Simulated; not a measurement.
# SiNi (Pnma): energy less the reference against volume, fitted and tested on a withheld row

System: SiNi (Pnma), 4 Si and 4 Ni in the cell. From the study “Phonons of SiNi (Pnma) against volume”.

Method: DFT LDA, scalar-relativistic, plane waves, PAW; PAW set soft_1. Settings shared by all rows: cutoff 420 eV. The runs are without spin polarisation, although Ni often carries a moment. The PAW files were made for PBE; the program adapts parts of them to the functional of the run, but their partial waves stay those of PBE, an approximation that was not tested in this session. Only the zone centre was solved, so an instability at another wavevector cannot show here.

Each row is one cell with its response, relaxed at fixed volume as far as symmetry leaves anything free; energies are extrapolated to zero smearing, and E0 is that at rest; shape and atoms are relaxed in each cell where symmetry leaves them free; all runs use 8×12×8 k points and Methfessel-Paxton smearing of 0.2 eV.

Results; the value marked ? is withheld:

| volume (Å³/atom) | energy less the reference (meV/atom) |
| --- | --- |
| 10.365 | 82.73 |
| 10.595 | 51.29 |
| 10.825 | 27.92 |
| 11.056 | 12.00 |
| 11.286 | 2.90 |
| 11.401 | 0.72 |
| 11.516 | 0.00 |
| 11.747 | 2.66 |
| 11.977 | 10.31 |
| 12.207 | ? |

What energy less the reference should the row at volume = 12.207 Å³/atom hold? Fit a suitable law to the other rows.

**Law.** Energy against volume follows the Birch–Murnaghan form, which is a polynomial in the Eulerian strain: third order, a cubic in t = (V/11.401)^(−2/3) − 1. In symbols, E = c0 + c1 t + c2 t² + c3 t³, with energy less the reference in meV/atom.

**Fit.** Least squares on 9 rows gives c0 = 0.72459, c1 = 217.698, c2 = 15873.6 and c3 = -1765.33.

```
volume (Å³/atom)           t  computed     fit  computed − fit
          10.365    0.065571     82.73  82.751          -0.021
          10.595    0.050094     51.29  51.241           0.049
          10.825    0.035166     27.92  27.934          -0.014
          11.056    0.020696     12.00  12.014          -0.014
          11.286   0.0067816      2.90   2.930          -0.030
          11.401           0      0.72   0.725          -0.005
          11.516  -0.0066685      0.00  -0.021           0.021
          11.747   -0.019734      2.66   2.624           0.036
          11.977   -0.032324     10.31  10.333          -0.023
```

The slope vanishes at t = -0.006849, so the minimum lies at V = 11.401 × (1 + t)^(−3/2) = 11.52 Å³/atom. There B = V d²E/dV² = (4/9)(1 + t)² (d²E/dt²) / V = 194 GPa.

**Prediction.** At volume = 12.207 Å³/atom, t = -0.044518, so the law predicts 22.648 meV/atom. The computed value is 22.41 meV/atom, 0.238 below the prediction. The row lies beyond the fitted rows, so this is an extrapolation. The miss is 8.9 times the rms residual of the fit, 0.027.

Wall times in the study that this comes from, which may hold more runs than are used here (LDA, SiNi, 8 atoms, cutoff 420 eV), all on 8 threads of Arm Neoverse V2, shared host:

| run | k-mesh | runs | wall time |
| --- | --- | --- | --- |
| cell relaxation | 4×6×4 | 1 | 5.8 s |
| cell relaxation | 8×12×8 | 11 | 24 to 61 s each |
| DFPT phonons | 8×12×8 | 10 | 2 to 2.4 min each |

[Logs are printed without paths, hosts, clocks, repeated set-up lines and the standing remarks that a program may print on its own settings, such as how far it seeks lower states.]

[Hosts, paths, dates, database ids (printed as entryN), source tags and the programs' standing remarks are cut or masked in the printed files.]
